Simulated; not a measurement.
# Angle-resolved view of monolayer Al2ZnS4, part 4 of 4

How far below the vacuum do the levels of monolayer Al2ZnS4 lie, and where along the normal do they sit?

DFT, PBEsol, plane-wave PAW, default files, scalar-relativistic.

So far, work function, upper face (eV): step 2 (relaxing the atoms) 3.38; step 3 (bands by layer) 3.26.

## 5. Constant-energy maps

Analysers record intensity over the zone at fixed energy, so the same weights are taken on a square grid of wave vectors.

Input file input.yaml:

```yaml
crystal:
  lattice:
    - [3.6961302268, 3.0e-10, 0.0]
    - [-1.8480651137, 3.200942672, 0.0]
    - [0.0, 0.0, 23.9837681794]
  atoms:
    - { symbol: S, position: [0.0, 0.0, 0.6845832175] }
    - { symbol: Al, position: [0.3333333333, 0.6666666667, 0.6467428309] }
    - { symbol: S, position: [0.3333333333, 0.6666666667, 0.5550934079] }
    - { symbol: Al, position: [0.6666666667, 0.3333333333, 0.4967942873] }
    - { symbol: S, position: [0.0, 0.0, 0.4518651455] }
    - { symbol: Zn, position: [0.0, 0.0, 0.344203536] }
    - { symbol: S, position: [0.6666666667, 0.3333333333, 0.3195100999] }
kpoints:
  mp_grid: { grid: [12, 12, 1] }
scf:
  occupations: { method: fermi_dirac, width: 0.02 }
  n_extra_bands: 8
hamiltonian:
  xc: pbesol
  pseudopotentials: { kind: paw }
output:
  forces: true
  write_potential: true
  volumetric_format: []
  eigenstates:
    kpoints:
      - [0.2840907, -0.262041, 0.0]
      - [0.3437499, -0.2918705, 0.0]
      - [0.403409, -0.3217001, 0.0]
      - [0.4630681, -0.3515296, 0.0]
      - [-0.4772728, -0.3813592, 0.0]
      - [-0.4176137, -0.4111887, 0.0]
      # [... 163 more points ...]
      - [-0.0596591, 0.0298296, 0.0]
      - [0.0, 0.0, 0.0]
    e_range: [-3.0, 1.5]
    unfold:
      supercell_matrix: [[1, 0, 0], [0, 1, 0], [0, 0, 1]]
      layers:
        axis: 3
        edges: [0.145932, 0.396446, 0.458133, 0.541867, 0.603554, 0.854068]
efield:
  axis: 3
  dipole_correction: true
```

On the command line:

```
$ dft run input.yaml --threads 2 --pin off --max-ram 4096MiB --backend cpu --events-out ev --progress --plain --runs-dir out
```

Numbers of over 12 decimals in the logs are rounded to 6 here.

The program printed:

```text
[...]
Crystal: 7 atoms, lattice volume = 283.754 Å³
Basis set: ecut = 420 eV, 5553 PW (Γ), exchange–correlation on 50×50×324 points (8 copies of the dense FFT grid, shifted against one another)
Bands: 29, of which v1, the nominal top of the filled ones, is band 21 counted from 1 (20 counted from 0)
Symmetry: 6 space group operations
[...]
k-points: 19 of 144 (time reversal used)
[...]
SCF iter   1: F=—  HF=-7875.846754 eV  |F-HF|=—  |Δ(HF+E_count)|=         —  Δρ=3.60e-3  dr2=9.62e-1  ethr=1.77e-3  p=0.160 e·Å  D=1.02e-1 V/Å  ΔV_dip=-2.45 eV  dr2_dipole=5.24e-1  V_vac-E_F(+/−)=3.77/6.23 eV  ⟨swp⟩=10.4  Hψ=3699  notcnv=0  defer=1
[...]
SCF iter  14: F=-7875.724407 eV  HF=-7875.724407 eV  |F-HF|=1.53e-8  |Δ(HF+E_count)|=   4.79e-8  Δρ=1.03e-6  dr2=2.44e-8  ethr=2.38e-10  p=0.220 e·Å  D=1.40e-1 V/Å  ΔV_dip=-3.36 eV  dr2_dipole=1.14e-8  V_vac-E_F(+/−)=3.26/6.62 eV  ⟨swp⟩=22.2  Hψ=5032  notcnv=0
SCF 1 converged in 14 iterations: F = -7875.724407 eV  dr2 = 2.44e-8
[...]
SCF converged after 14 iterations
Free energy (F): -7875.724407 eV
[...]
Internal energy: -7875.722885 eV  (E = F + TS)
E sigma→0 (E₀):  -7875.723646 eV
Entropy (-TS):   -0.001522 eV (-0.217 meV/atom)
Fermi energy:    0.769778 eV
Dipole field:    D = 0.140037 V/Å  (p = 0.219596 e·Å, saw-weighted, corrected)
Work function:   Φ+ = 3.2608 eV   Φ− = 6.6194 eV
[...]
--- Forces (eV/Å), atoms counted from 1 ---
  atom   1  S     -0.00000000    -0.00000000     0.08572011
  atom   2  Al     0.00000000     0.00000000     0.02771335
  atom   3  S     -0.00000000    -0.00000000     0.04457510
  atom   4  Al    -0.00000000    -0.00000000    -0.01843847
  atom   5  S      0.00000000     0.00000000    -0.00199553
  atom   6  Zn     0.00000000     0.00000000    -0.09099635
  atom   7  S      0.00000000    -0.00000000    -0.04656654
  max |Σ_I F_I| component: 1.17e-5 eV/Å
--- Band table (eV; the first three rows and the last of 19) ---
  k-point 0: bands = [... 17 lower, -1.9528, -0.4711, 0.8565, 0.9415, 0.9415, 2.2285, 2.6086, 3.3306, ... 4 higher]
  k-point 1: bands = [... 17 lower, -1.8856, -0.3916, 0.4701, 0.8146, 1.2128, 2.5004, 2.8809, 3.1537, ... 4 higher]
  k-point 2: bands = [... 17 lower, -1.8488, -0.5061, -0.2764, 0.4935, 1.6914, 2.5036, 2.9395, 3.7493, ... 4 higher]
  k-point 18: bands = [... 17 lower, -3.3080, -2.2773, -1.7373, 0.1198, 1.6532, 3.0009, 4.0263, 4.1385, ... 4 higher]
```

It took 94 s on 2 threads of Arm Neoverse V1, shared host; peak memory 0.97 GiB; 3.1 min of CPU time.

A(k, E = -0.30 eV), top over kx and ky. Zero: Fermi level; centre [0, 0, 0]; axes [1, 0, 0], [0, 1, 0].

Values in eV⁻¹, 12 rows by 16 columns, each cell a mean:
```
0.030 0.032 0.025 0.017 0.013 0.012 0.027 0.177 0.177 0.027 0.012 0.013 0.017 0.025 0.032 0.030
0.011 0.010 0.011 0.013 0.014 0.014 0.035 0.313 0.313 0.035 0.014 0.014 0.013 0.011 0.010 0.011
0.045 0.069 0.059 0.030 0.014 0.010 0.023 0.121 0.121 0.023 0.010 0.014 0.030 0.059 0.069 0.045
0.050 0.182 0.390 0.201 0.047 0.013 0.011 0.034 0.034 0.011 0.013 0.047 0.201 0.390 0.182 0.050
0.015 0.042 0.127 0.153 0.073 0.028 0.015 0.022 0.022 0.015 0.028 0.073 0.153 0.127 0.042 0.015
0.013 0.014 0.014 0.017 0.018 0.018 0.026 0.076 0.076 0.026 0.018 0.018 0.017 0.014 0.014 0.013
0.013 0.014 0.014 0.017 0.018 0.018 0.026 0.076 0.076 0.026 0.018 0.018 0.017 0.014 0.014 0.013
0.015 0.042 0.127 0.153 0.073 0.028 0.015 0.022 0.022 0.015 0.028 0.073 0.153 0.127 0.042 0.015
0.050 0.182 0.390 0.201 0.047 0.013 0.011 0.034 0.034 0.011 0.013 0.047 0.201 0.390 0.182 0.050
0.045 0.069 0.059 0.030 0.014 0.010 0.023 0.121 0.121 0.023 0.010 0.014 0.030 0.059 0.069 0.045
0.011 0.010 0.011 0.013 0.014 0.014 0.035 0.313 0.313 0.035 0.014 0.014 0.013 0.011 0.010 0.011
0.030 0.032 0.025 0.017 0.013 0.012 0.027 0.177 0.177 0.027 0.012 0.013 0.017 0.025 0.032 0.030
```
Columns: kx (Å⁻¹) from -1.22 to 1.22; rows upwards: ky (Å⁻¹) from -1.22 to 1.22.

A(k, E = -0.80 eV), top over kx and ky. Zero: Fermi level; centre [0, 0, 0]; axes [1, 0, 0], [0, 1, 0].

Values in eV⁻¹, 12 rows by 16 columns, each cell a mean:
```
0.0328 0.0368 0.0201 0.0133 0.0121 0.0117 0.0227 0.0618 0.0618 0.0227 0.0117 0.0121 0.0133 0.0201 0.0368 0.0328
0.0297 0.0253 0.0129 0.0121 0.0138 0.0124 0.0209 0.0617 0.0617 0.0209 0.0124 0.0138 0.0121 0.0129 0.0253 0.0297
0.0366 0.0470 0.0298 0.0181 0.0128 0.0128 0.0250 0.0575 0.0575 0.0250 0.0128 0.0128 0.0181 0.0298 0.0470 0.0366
0.0421 0.0620 0.0680 0.0540 0.0363 0.0274 0.0295 0.0318 0.0318 0.0295 0.0274 0.0363 0.0540 0.0680 0.0620 0.0421
0.0157 0.0228 0.0389 0.0581 0.0477 0.0289 0.0200 0.0205 0.0205 0.0200 0.0289 0.0477 0.0581 0.0389 0.0228 0.0157
0.0130 0.0126 0.0136 0.0254 0.0327 0.0199 0.0227 0.0326 0.0326 0.0227 0.0199 0.0327 0.0254 0.0136 0.0126 0.0130
0.0130 0.0126 0.0136 0.0254 0.0327 0.0199 0.0227 0.0326 0.0326 0.0227 0.0199 0.0327 0.0254 0.0136 0.0126 0.0130
0.0157 0.0228 0.0389 0.0581 0.0477 0.0289 0.0200 0.0205 0.0205 0.0200 0.0289 0.0477 0.0581 0.0389 0.0228 0.0157
0.0421 0.0620 0.0680 0.0540 0.0363 0.0274 0.0295 0.0318 0.0318 0.0295 0.0274 0.0363 0.0540 0.0680 0.0620 0.0421
0.0366 0.0470 0.0298 0.0181 0.0128 0.0128 0.0250 0.0575 0.0575 0.0250 0.0128 0.0128 0.0181 0.0298 0.0470 0.0366
0.0297 0.0253 0.0129 0.0121 0.0138 0.0124 0.0209 0.0617 0.0617 0.0209 0.0124 0.0138 0.0121 0.0129 0.0253 0.0297
0.0328 0.0368 0.0201 0.0133 0.0121 0.0117 0.0227 0.0618 0.0618 0.0227 0.0117 0.0121 0.0133 0.0201 0.0368 0.0328
```
Columns: kx (Å⁻¹) from -1.22 to 1.22; rows upwards: ky (Å⁻¹) from -1.22 to 1.22.

In the map at -0.30 eV the intensity peaks 1.01 Å⁻¹ from the map's centre (the map runs past the first zone), and 8 % of the points pass 30 % of that peak; the grid step of 0.10 Å⁻¹ is coarse against sharp contours.

## 6. What came out

```
work function : 3.26 eV (other face 6.62 eV)
```

**Reading.** The Fermi level of monolayer Al2ZnS4 lies 3.26 eV (other face 6.62 eV) below the vacuum. At 1486.7 eV the valence spectrum has its highest listed peak within 13 eV at 6.0 eV (Zn 3d). The shell named is the one with most of the intensity, cross sections included, not always the one with most states there. In the main run, from 1486.7 eV towards hard X-rays the S 3s share grows by 40 points, as its cross section falls more slowly with photon energy than those of the shells it gains on. The structure comes from a computed Materials Project entry, not from a measurement. The in-plane lattice is the parent's, not this functional's own. Semilocal functionals put filled localised shells such as Zn 3d too near the top of the filled states. Small or evenly spaced maxima in the DOS and spectra can be ripples of the k-mesh.

[Logs are printed without paths, hosts, clocks, repeated set-up lines and the standing remarks that a program may print on its own settings, such as how far it seeks lower states.]

[Hosts, paths, dates, database ids (printed as entryN), source tags and the programs' standing remarks are cut or masked in the printed files.]

[Maps of the electrostatic potential energy from the program leave out the sawtooth potential of an applied field or a dipole correction, so their vacuum need not be flat; work functions include it.]
